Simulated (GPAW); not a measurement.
Planning a run of GPAW 26.7.0 on MgO (Fm-3m). The input:

```python
import json
import numpy as np
from gpaw.mpi import world
from gpaw.response.g0w0 import G0W0

gw = G0W0('full.gpw',
    filename='gw',
    kpts=[0],
    bands=(2, 12),
    ecut=140,
    nbands=69,
    integrate_gamma='WS',
    ppa=True)
gw.calculate()
res = {mode: {k: v for k, v in r.items() if k != 'sigma_eskwn'}
       for mode, r in gw.all_results.items()}

if world.rank == 0:
    with open('result.json', 'w') as f:
        json.dump(res, f, default=lambda x: x.tolist())
```

```sh
mpirun -n 8 gpaw python run.py
```

The stored states that it reads are on a 8×8×8 mesh. Symmetry: Fm-3m, No. 225, cubic system. Conventional cell: a = 4.194 Å, b = 4.194 Å, c = 4.194 Å, α = 90.00°, β = 90.00°, γ = 90.00°. Nearest to Mg lie 6 O at 2.10 Å. Nearest to O lie 6 Mg at 2.10 Å. Farther neighbours and most contacts between anions are not listed.

How long will it take on 8 MPI ranks of Intel Xeon Platinum 8259CL at 2.50GHz (Skylake/Cascade Lake), shared host, and how much memory?

It took 2.2 min; on shared hardware allow 67 s to 4.5 min. Peak host memory was 2.4 GiB.

The screening grows as filled bands × empty bands × pairs of k points, times the square of the screening basis for the matrix.

[Paths, hosts, dates, memory and timing lines, banners, echoed tables and standing remarks are left out of the program output.]

[Logs are printed without paths, hosts, clocks, repeated set-up lines and the standing remarks that a program may print on its own settings, such as how far it seeks lower states.]

[Runs of the session that timed out or met a known fault of the program may be left out.]

[Hosts, paths, dates, database ids (printed as entryN), source tags and the programs' standing remarks are cut or masked in the printed files.]
